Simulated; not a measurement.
# Bands by layer and vacuum level of monolayer SiS2, part 3 of 4

How far below the vacuum do the levels of monolayer SiS2 lie, and where along the normal do they sit?

DFT, PBEsol, plane-wave PAW, default files, scalar-relativistic.

So far: The structure; Relaxing the atoms; Layer-resolved bands, DOS and potential.

**3. Layer-resolved bands, DOS and potential (continued)**

Regions along c: top from 10.3 to 14.5 Å, middle from 8.4 to 9.6 Å. The top region's edge passes close to a layer, so the weights are only a guide.

States with weight above 0.08 nearest the zero at X of the zone, within the window kept, -6.2 to 7.0 eV (levels that the program groups as degenerate share a row):

| E (eV) | weight, total | weight, top | weight, middle |
| --- | --- | --- | --- |
| -3.77 | 2.00 | 0.51 | 0.33 |
| -3.40 | 2.00 | 0.45 | 0.36 |
| -2.73 | 2.00 | 0.53 | 0.37 |
| -1.75 | 2.00 | 0.59 | 0.36 |
| -1.44 | 2.00 | 0.59 | 0.25 |
| -1.34 | 2.00 | 0.55 | 0.25 |
| -0.71 | 2.00 | 0.52 | 0.23 |
| -0.61 | 2.00 | 0.54 | 0.21 |
| -0.20 | 2.00 | 0.58 | 0.19 |
| 3.99 | 2.00 | 0.53 | 0.60 |

States with weight above 0.08 nearest the zero at Γ of the zone, within the window kept, -6.2 to 7.0 eV (levels that the program groups as degenerate share a row):

| E (eV) | weight, total | weight, top | weight, middle |
| --- | --- | --- | --- |
| -1.62 | 1.00 | 0.26 | 0.14 |
| -1.52 | 1.00 | 0.29 | 0.15 |
| -1.46 | 1.00 | 0.31 | 0.16 |
| -0.81 | 1.00 | 0.28 | 0.11 |
| -0.75 | 1.00 | 0.27 | 0.15 |
| -0.73 | 1.00 | 0.29 | 0.09 |
| -0.32 | 1.00 | 0.28 | 0.11 |
| -0.32 | 1.00 | 0.28 | 0.12 |
| -0.27 | 1.00 | 0.27 | 0.10 |
| -0.17 | 1.00 | 0.26 | 0.10 |

States with weight above 0.08 nearest the zero at Y of the zone, within the window kept, -6.2 to 7.0 eV (levels that the program groups as degenerate share a row):

| E (eV) | weight, total | weight, top | weight, middle |
| --- | --- | --- | --- |
| -3.65 | 2.00 | 0.41 | 0.46 |
| -3.09 | 2.00 | 0.49 | 0.37 |
| -2.36 | 2.00 | 0.50 | 0.38 |
| -2.07 | 2.00 | 0.56 | 0.19 |
| -1.58 | 2.00 | 0.60 | 0.32 |
| -1.54 | 2.00 | 0.54 | 0.24 |
| -0.65 | 2.00 | 0.57 | 0.26 |
| -0.25 | 2.00 | 0.55 | 0.21 |
| -0.20 | 2.00 | 0.57 | 0.15 |
| 3.33 | 2.00 | 0.41 | 0.48 |

States with weight above 0.08 nearest the zero at S of the zone, within the window kept, -6.2 to 7.0 eV (levels that the program groups as degenerate share a row):

| E (eV) | weight, total | weight, top | weight, middle |
| --- | --- | --- | --- |
| -3.62 | 2.00 | 0.43 | 0.45 |
| -3.49 | 2.00 | 0.45 | 0.47 |
| -2.30 | 2.00 | 0.51 | 0.28 |
| -2.13 | 2.00 | 0.55 | 0.24 |
| -1.81 | 2.00 | 0.61 | 0.25 |
| -1.19 | 2.00 | 0.57 | 0.32 |
| -0.77 | 2.00 | 0.57 | 0.20 |
| -0.34 | 2.00 | 0.54 | 0.21 |
| -0.01 | 2.00 | 0.56 | 0.18 |
| 4.00 | 2.00 | 0.50 | 0.36 |

The largest force component on a free atom is 0.027 eV/Å, so the atoms are at rest for these settings too.

**4. Field of 0.05 V/Å**

A field of 0.05 V/Å is put across the sheet, as a gate would, with the atoms held; the dipole correction keeps the images out.

The input, input.yaml:

```yaml
crystal:
  lattice:
    - [7.94685621, 0.0, 0.0]
    - [0.0, 5.879571175, 0.0]
    - [0.0, 0.0, 18.0191747658]
  atoms:
    - { symbol: S, position: [0.3558961688, 0.6563972557, 0.5831411298] }
    - { symbol: S, position: [0.1441038312, 0.1563972557, 0.5831411298] }
    - { symbol: S, position: [0.8966778349, 0.6912581856, 0.5771449791] }
    - { symbol: S, position: [0.6033221651, 0.1912581856, 0.5771449791] }
    - { symbol: Si, position: [0.1358991125, 0.8164508499, 0.539845102] }
    - { symbol: Si, position: [0.3641008875, 0.3164508499, 0.539845102] }
    - { symbol: Si, position: [0.6358991125, 0.1521512131, 0.460154898] }
    - { symbol: Si, position: [0.8641008875, 0.6521512131, 0.460154898] }
    - { symbol: S, position: [0.3966778349, 0.2773438774, 0.4228550209] }
    - { symbol: S, position: [0.1033221651, 0.7773438774, 0.4228550209] }
    - { symbol: S, position: [0.8558961688, 0.3122048073, 0.4168588702] }
    - { symbol: S, position: [0.6441038312, 0.8122048073, 0.4168588702] }
kpoints:
  mp_grid: { grid: [4, 6, 1] }
  band_path:
    path:
      - [0.5, 0.0, 0.0]
      - [0.0, 0.0, 0.0]
      - [0.0, 0.5, 0.0]
      - [0.5, 0.5, 0.0]
      - [0.5, 0.0, 0.0]
    npoints: 12
scf:
  occupations: { method: fermi_dirac, width: 0.02 }
  n_extra_bands: 17
hamiltonian:
  xc: pbesol
  pseudopotentials: { kind: paw }
output:
  forces: true
  write_potential: true
  volumetric_format: []
  fatbands: true
efield:
  axis: 3
  dipole_correction: true
  amplitude: 0.05
```

Command:

```bash
> dft run input.yaml --threads 4 --pin off --max-ram 11264MiB --backend cpu --events-out ev --progress --plain --runs-dir out
```

Numbers of over 12 decimals in the logs are rounded to 6 here.

The program printed:

```text
[...]
Crystal: 12 atoms, lattice volume = 841.930 Å³
Basis set: ecut = 420 eV, 16481 PW (Γ), exchange–correlation on 108×80×250 points (8 copies of the dense FFT grid, shifted against one another)
Bands: 49, of which v1, the nominal top of the filled ones, is band 32 counted from 1 (31 counted from 0)
Symmetry: 2 space group operations
k-points: 12 of 24 (time reversal used)
[...]
SCF iter   1: F=—  HF=-9574.819749 eV  |F-HF|=—  |Δ(HF+E_count)|=         —  Δρ=2.48e-2  dr2=5.57e0  ethr=3.10e-3  p=0.063 e·Å  D=1.36e-2 V/Å  ΔV_dip=-0.25 eV  dr2_dipole=7.07e-5  V_vac-E_F(+/−)=6.20/5.66 eV  ⟨swp⟩=9.2  Hψ=3434  notcnv=0  defer=30
efield: sawtooth ramp at fractional position 0.9500 (placed from the atoms, in the widest stretch of the axis that holds none; the zero of the levels goes with the place), width 0.1000; the density the first Hamiltonian is built on has a dipole p = 0.063 e·Å; the dipole correction subtracts the counter field D = 1.36e-2 V/Å, which shifts the + side's vacuum level by -0.25 eV against the − side's; the planar-averaged density in the ramp window peaks in size at 2.7e-8 e/Å³
[...]
SCF iter   2: F=—  HF=-9573.150433 eV  |F-HF|=—  |Δ(HF+E_count)|=    1.67e0  Δρ=1.06e-2  dr2=6.67e-1  ethr=3.10e-3  p=0.056 e·Å  D=1.20e-2 V/Å  ΔV_dip=-0.22 eV  dr2_dipole=2.46e-5  V_vac-E_F(+/−)=5.53/4.97 eV  ⟨swp⟩=3.0  Hψ=1136  notcnv=0  defer=143
[...]
SCF iter   9: F=-9573.012642 eV  HF=-9573.012642 eV  |F-HF|=1.65e-8  |Δ(HF+E_count)|=   9.75e-7  Δρ=2.02e-6  dr2=4.55e-8  ethr=1.56e-10  p=0.058 e·Å  D=1.25e-2 V/Å  ΔV_dip=-0.22 eV  dr2_dipole=2.31e-11  V_vac-E_F(+/−)=5.15/4.60 eV  ⟨swp⟩=24.2  Hψ=6334  notcnv=0
SCF 1 converged in 9 iterations: F = -9573.012642 eV  dr2 = 4.55e-8
[...]
efield: sawtooth ramp at fractional position 0.9500 (kept from the solve that this one continues, or follows in the run), width 0.1000; the density the first Hamiltonian is built on has a dipole p = 0.058 e·Å; the dipole correction subtracts the counter field D = 1.25e-2 V/Å, which shifts the + side's vacuum level by -0.22 eV against the − side's; the planar-averaged density in the ramp window peaks in size at 4.7e-8 e/Å³
[...]
SCF converged after 9 iterations
Free energy (F): -9573.012642 eV
[...]
Internal energy: -9573.012642 eV  (E = F + TS)
E sigma→0 (E₀):  -9573.012642 eV
Fermi energy:    -1.711368 eV
Dipole field:    D = 0.012459 V/Å  (p = 0.057968 e·Å, saw-weighted, corrected)
Work function:   not extracted (applied field tilts the vacuum); planar V_es + V_field profile in the machine report
Levels:          The Fermi level and band energies are counted from a zero that moves with the ramp; work functions are not
[...]
--- Forces (eV/Å), atoms counted from 1 ---
  atom   1  S     -0.01876744     0.00843009     0.01538596
  atom   2  S      0.01876744     0.00843009     0.01538596
  atom   3  S      0.00285065     0.00283245     0.01398613
  atom   4  S     -0.00285065     0.00283245     0.01398613
  atom   5  Si     0.02202992     0.00576317     0.03792687
  atom   6  Si    -0.02202992     0.00576317     0.03792687
  atom   7  Si     0.00742702     0.00138972     0.00233014
  atom   8  Si    -0.00742702     0.00138972     0.00233014
  atom   9  S      0.00921857    -0.00656249    -0.04000604
  atom  10  S     -0.00921857    -0.00656249    -0.04000604
  atom  11  S     -0.01375290    -0.01184949    -0.02961538
  atom  12  S      0.01375290    -0.01184949    -0.02961538
  max |Σ_I F_I| component: 1.54e-5 eV/Å
--- Band table (eV; the first three rows and the last of 12) ---
  k-point 0: bands = [... 28 lower, -3.7148, -3.6974, -3.6585, -3.5575, 0.0831, 0.4415, 0.6175, 0.8079, ... 13 higher]
  k-point 1: bands = [... 28 lower, -3.9109, -3.7795, -3.6767, -3.6629, 0.1150, 0.4644, 0.5054, 0.8949, ... 13 higher]
  k-point 2: bands = [... 28 lower, -3.7809, -3.7638, -3.6716, -3.6258, 0.0405, 0.2017, 0.3783, 0.8141, ... 13 higher]
  k-point 11: bands = [... 28 lower, -3.7269, -3.7269, -3.3951, -3.3951, 0.6111, 0.6111, 0.7089, 0.7089, ... 13 higher]
```

The job ended after 74 s (4 threads of Arm Neoverse V2, shared host; peak memory 2 GiB).

Numbers from this step:

| Property | Result |
| --- | --- |
| free energy | -9573.0126 eV |
| symmetry operations | 2 |
| gap on the k-mesh | 3.326 eV |
| gap on the path | 3.288 eV |
| least direct gap on the path | 3.491 eV |
| valence top on path | 0.0051 eV |
| dipole of the cell along the normal | 0.058 e*A |

The electronic bands at the labelled points (eV, zero at the valence-band maximum; v1 is the highest filled band, c1 the lowest empty one):

| point | v4 | v3 | v2 | v1 | c1 | c2 | c3 | c4 |
| --- | --- | --- | --- | --- | --- | --- | --- | --- |
| X | -0.62 | -0.62 | -0.21 | -0.20 | 3.98 | 3.99 | 4.36 | 4.37 |
| halfway | -0.39 | -0.37 | -0.25 | -0.23 | 3.60 | 4.09 | 4.21 | 4.40 |
| Γ | -0.33 | -0.32 | -0.28 | -0.17 | 3.46 | 3.82 | 4.00 | 4.19 |
| halfway | -0.49 | -0.45 | -0.34 | -0.27 | 3.54 | 3.66 | 3.84 | 4.28 |
| Y | -0.26 | -0.26 | -0.20 | -0.20 | 3.33 | 3.33 | 3.92 | 3.92 |
| halfway | -0.33 | -0.33 | -0.09 | -0.09 | 3.55 | 3.55 | 3.99 | 3.99 |
| S | -0.34 | -0.34 | -0.01 | -0.01 | 3.99 | 3.99 | 4.09 | 4.09 |
| halfway | -0.47 | -0.47 | -0.05 | -0.04 | 3.92 | 3.93 | 4.09 | 4.10 |
| X | -0.62 | -0.62 | -0.21 | -0.20 | 3.98 | 3.99 | 4.36 | 4.37 |

The two runs compared:

| quantity | this run | base run | difference |
| --- | --- | --- | --- |
| gap on the path (eV) | 3.2884 | 3.293 | -0.00460 |
| gap on the k-mesh (eV) | 3.3256 | 3.3309 | -0.00528 |

The path shows an indirect gap of 3.29 eV (valence top between S and X, conduction bottom between Γ and Y). The least direct gap is 3.49 eV.

**5. Field of 0.1 V/Å**

A field of 0.1 V/Å is put across the sheet, as a gate would, with the atoms held; the dipole correction keeps the images out.

input.yaml: that of step 4 with these lines changed.

```diff
@@ -42,2 +42,2 @@
   dipole_correction: true
-  amplitude: 0.05
+  amplitude: 0.1
```

The program printed:

```text
[...]
Crystal: 12 atoms, lattice volume = 841.930 Å³
Basis set: ecut = 420 eV, 16481 PW (Γ), exchange–correlation on 108×80×250 points (8 copies of the dense FFT grid, shifted against one another)
Bands: 49, of which v1, the nominal top of the filled ones, is band 32 counted from 1 (31 counted from 0)
Symmetry: 2 space group operations
k-points: 12 of 24 (time reversal used)
[...]
SCF iter   1: F=—  HF=-9574.824124 eV  |F-HF|=—  |Δ(HF+E_count)|=         —  Δρ=2.48e-2  dr2=5.56e0  ethr=3.10e-3  p=0.127 e·Å  D=2.72e-2 V/Å  ΔV_dip=-0.49 eV  dr2_dipole=2.79e-4  V_vac-E_F(+/−)=6.44/5.38 eV  ⟨swp⟩=8.9  Hψ=3388  notcnv=0  defer=32
[...]
SCF iter   9: F=-9573.016989 eV  HF=-9573.016989 eV  |F-HF|=9.47e-9  |Δ(HF+E_count)|=   4.79e-7  Δρ=1.85e-6  dr2=3.42e-8  ethr=1.56e-10  p=0.116 e·Å  D=2.49e-2 V/Å  ΔV_dip=-0.45 eV  dr2_dipole=1.83e-12  V_vac-E_F(+/−)=5.41/4.31 eV  ⟨swp⟩=23.6  Hψ=6253  notcnv=0
SCF 1 converged in 9 iterations: F = -9573.016989 eV  dr2 = 3.42e-8
[...]
SCF converged after 9 iterations
Free energy (F): -9573.016989 eV
[...]
Internal energy: -9573.016989 eV  (E = F + TS)
E sigma→0 (E₀):  -9573.016989 eV
Fermi energy:    -1.710858 eV
Dipole field:    D = 0.024915 V/Å  (p = 0.115925 e·Å, saw-weighted, corrected)
Work function:   not extracted (applied field tilts the vacuum); planar V_es + V_field profile in the machine report
[...]
--- Forces (eV/Å), atoms counted from 1 ---
  atom   1  S     -0.02121291     0.00674333     0.00848738
  atom   2  S      0.02121291     0.00674333     0.00848738
  atom   3  S     -0.00038315     0.00095729     0.00123704
  atom   4  S      0.00038315     0.00095729     0.00123704
  atom   5  Si     0.02935288     0.00934744     0.05812071
  atom   6  Si    -0.02935288     0.00934744     0.05812071
  atom   7  Si     0.00014298     0.00496950     0.02238151
  atom   8  Si    -0.00014298     0.00496950     0.02238151
  atom   9  S      0.01238993    -0.00842827    -0.05329479
  atom  10  S     -0.01238993    -0.00842827    -0.05329479
  atom  11  S     -0.01120336    -0.01359118    -0.03693782
  atom  12  S      0.01120336    -0.01359118    -0.03693782
  max |Σ_I F_I| component: 1.19e-5 eV/Å
--- Band table (eV; the first three rows and the last of 12) ---
  k-point 0: bands = [... 28 lower, -3.7231, -3.6894, -3.6601, -3.5563, 0.0827, 0.4410, 0.6168, 0.8070, ... 13 higher]
  k-point 1: bands = [... 28 lower, -3.9111, -3.7816, -3.6748, -3.6627, 0.1146, 0.4639, 0.5049, 0.8944, ... 13 higher]
  k-point 2: bands = [... 28 lower, -3.7821, -3.7650, -3.6705, -3.6247, 0.0401, 0.2013, 0.3778, 0.8137, ... 13 higher]
  k-point 11: bands = [... 28 lower, -3.7275, -3.7275, -3.3948, -3.3948, 0.6099, 0.6099, 0.7087, 0.7087, ... 13 higher]
```

Wall time 73 s (4 threads); peak memory 2 GiB.

This step gave:

```yaml
free_energy: -9573.0170 eV
gap_on_the_k_mesh: 3.320 eV
gap_on_the_path: 3.283 eV
least_direct_gap_on_the_path: 3.489 eV
valence_top_on_path: 0.0047 eV
dipole_of_the_cell_along_the_normal: 0.116 e*A
```

Electronic bands along the path, in eV, zero at the valence-band maximum; v1 is the highest filled band, c1 the lowest empty one:

| point | v4 | v3 | v2 | v1 | c1 | c2 | c3 | c4 |
| --- | --- | --- | --- | --- | --- | --- | --- | --- |
| X | -0.62 | -0.62 | -0.22 | -0.20 | 3.98 | 3.99 | 4.36 | 4.36 |
| halfway | -0.40 | -0.37 | -0.26 | -0.23 | 3.60 | 4.09 | 4.21 | 4.39 |
| Γ | -0.35 | -0.31 | -0.28 | -0.18 | 3.46 | 3.82 | 3.99 | 4.18 |
| halfway | -0.50 | -0.46 | -0.34 | -0.27 | 3.54 | 3.65 | 3.83 | 4.27 |
| Y | -0.27 | -0.27 | -0.20 | -0.20 | 3.32 | 3.32 | 3.92 | 3.92 |
| halfway | -0.33 | -0.33 | -0.09 | -0.09 | 3.54 | 3.54 | 3.98 | 3.98 |
| S | -0.35 | -0.35 | -0.02 | -0.02 | 3.99 | 3.99 | 4.09 | 4.09 |
| halfway | -0.48 | -0.47 | -0.06 | -0.04 | 3.92 | 3.93 | 4.08 | 4.09 |
| X | -0.62 | -0.62 | -0.22 | -0.20 | 3.98 | 3.99 | 4.36 | 4.36 |

The two runs compared:

| quantity | this run | base run | difference |
| --- | --- | --- | --- |
| gap on the path (eV) | 3.2832 | 3.293 | -0.00980 |
| gap on the k-mesh (eV) | 3.3201 | 3.3309 | -0.0108 |

On this path the gap is indirect, 3.28 eV, with the valence top between S and X and the conduction bottom between Γ and Y. The least direct gap is 3.49 eV.

**6. Field of 0.2 V/Å**

A field of 0.2 V/Å is put across the sheet, as a gate would, with the atoms held; the dipole correction keeps the images out.

input.yaml: that of step 5 with these lines changed.

```diff
@@ -42,2 +42,2 @@
   dipole_correction: true
-  amplitude: 0.1
+  amplitude: 0.2
```

The program printed:

```text
[...]
Crystal: 12 atoms, lattice volume = 841.930 Å³
Basis set: ecut = 420 eV, 16481 PW (Γ), exchange–correlation on 108×80×250 points (8 copies of the dense FFT grid, shifted against one another)
Bands: 49, of which v1, the nominal top of the filled ones, is band 32 counted from 1 (31 counted from 0)
Symmetry: 2 space group operations
k-points: 12 of 24 (time reversal used)
[...]
SCF iter   1: F=—  HF=-9574.841086 eV  |F-HF|=—  |Δ(HF+E_count)|=         —  Δρ=2.48e-2  dr2=5.56e0  ethr=3.10e-3  p=0.254 e·Å  D=5.45e-2 V/Å  ΔV_dip=-0.98 eV  dr2_dipole=1.12e-3  V_vac-E_F(+/−)=6.94/4.82 eV  ⟨swp⟩=8.8  Hψ=3366  notcnv=0  defer=30
[...]
SCF iter   9: F=-9573.034378 eV  HF=-9573.034378 eV  |F-HF|=7.20e-9  |Δ(HF+E_count)|=   3.60e-7  Δρ=1.64e-6  dr2=2.85e-8  ethr=1.56e-10  p=0.232 e·Å  D=4.98e-2 V/Å  ΔV_dip=-0.90 eV  dr2_dipole=2.19e-11  V_vac-E_F(+/−)=5.93/3.72 eV  ⟨swp⟩=24.2  Hψ=6252  notcnv=0
SCF 1 converged in 9 iterations: F = -9573.034378 eV  dr2 = 2.85e-8
[...]
SCF converged after 9 iterations
Free energy (F): -9573.034378 eV
[...]
Internal energy: -9573.034378 eV  (E = F + TS)
E sigma→0 (E₀):  -9573.034378 eV
Fermi energy:    -1.709173 eV
Dipole field:    D = 0.049837 V/Å  (p = 0.231884 e·Å, saw-weighted, corrected)
Work function:   not extracted (applied field tilts the vacuum); planar V_es + V_field profile in the machine report
[...]
--- Forces (eV/Å), atoms counted from 1 ---
  atom   1  S     -0.02600305     0.00341603    -0.00489451
  atom   2  S      0.02600305     0.00341603    -0.00489451
  atom   3  S     -0.00695182    -0.00281382    -0.02372930
  atom   4  S      0.00695182    -0.00281382    -0.02372930
  atom   5  Si     0.04403573     0.01651990     0.09861341
  atom   6  Si    -0.04403573     0.01651990     0.09861341
  atom   7  Si    -0.01442199     0.01213668     0.06238071
  atom   8  Si     0.01442199     0.01213668     0.06238071
  atom   9  S      0.01866076    -0.01215036    -0.08039534
  atom  10  S     -0.01866076    -0.01215036    -0.08039534
  atom  11  S     -0.00600046    -0.01711840    -0.05198338
  atom  12  S      0.00600046    -0.01711840    -0.05198338
  max |Σ_I F_I| component: 1.99e-5 eV/Å
--- Band table (eV; the first three rows and the last of 12) ---
  k-point 0: bands = [... 28 lower, -3.7404, -3.6734, -3.6663, -3.5520, 0.0808, 0.4388, 0.6141, 0.8031, ... 13 higher]
  k-point 1: bands = [... 28 lower, -3.9115, -3.7893, -3.6683, -3.6622, 0.1126, 0.4619, 0.5025, 0.8922, ... 13 higher]
  k-point 2: bands = [... 28 lower, -3.7866, -3.7696, -3.6668, -3.6206, 0.0382, 0.1992, 0.3760, 0.8121, ... 13 higher]
  k-point 11: bands = [... 28 lower, -3.7301, -3.7301, -3.3936, -3.3936, 0.6048, 0.6048, 0.7077, 0.7077, ... 13 higher]
```

It took 74 s on 4 threads; peak memory 2 GiB.

This step gave:

```
free energy                         : -9573.0344 eV
Fermi energy                        : -1.709 eV
gap on the k-mesh                   : 3.308 eV
gap on the path                     : 3.272 eV
least direct gap on the path        : 3.482 eV
valence top on path                 : 0.0041 eV
dipole of the cell along the normal : 0.232 e*A
```

Electronic bands along the path, in eV, zero at the valence-band maximum; v1 is the highest filled band, c1 the lowest empty one:

| point | v4 | v3 | v2 | v1 | c1 | c2 | c3 | c4 |
| --- | --- | --- | --- | --- | --- | --- | --- | --- |
| X | -0.63 | -0.63 | -0.24 | -0.21 | 3.96 | 3.98 | 4.34 | 4.35 |
| halfway | -0.43 | -0.37 | -0.27 | -0.23 | 3.58 | 4.08 | 4.20 | 4.38 |
| Γ | -0.37 | -0.31 | -0.30 | -0.18 | 3.45 | 3.81 | 3.98 | 4.17 |
| halfway | -0.51 | -0.47 | -0.35 | -0.28 | 3.52 | 3.64 | 3.82 | 4.26 |
| Y | -0.28 | -0.28 | -0.20 | -0.20 | 3.31 | 3.31 | 3.91 | 3.91 |
| halfway | -0.34 | -0.34 | -0.10 | -0.10 | 3.53 | 3.53 | 3.97 | 3.97 |
| S | -0.36 | -0.36 | -0.03 | -0.03 | 3.97 | 3.97 | 4.08 | 4.08 |
| halfway | -0.49 | -0.48 | -0.09 | -0.04 | 3.89 | 3.93 | 4.07 | 4.09 |
| X | -0.63 | -0.63 | -0.24 | -0.21 | 3.96 | 3.98 | 4.34 | 4.35 |

Side by side:

| quantity | this run | base run | difference |
| --- | --- | --- | --- |
| gap on the path (eV) | 3.2719 | 3.293 | -0.0211 |
| gap on the k-mesh (eV) | 3.3081 | 3.3309 | -0.0228 |

Between step 4 and this run (field along the normal (V/Å) 0.2) the value for the gap on the path moves from 3.29 eV to 3.27 eV.

(Part 3 of 4 ends here.)

[Logs are printed without paths, hosts, clocks, repeated set-up lines and the standing remarks that a program may print on its own settings, such as how far it seeks lower states.]

[Hosts, paths, dates, database ids (printed as entryN), source tags and the programs' standing remarks are cut or masked in the printed files.]

[Maps of the electrostatic potential energy from the program leave out the sawtooth potential of an applied field or a dipole correction, so their vacuum need not be flat; work functions include it.]
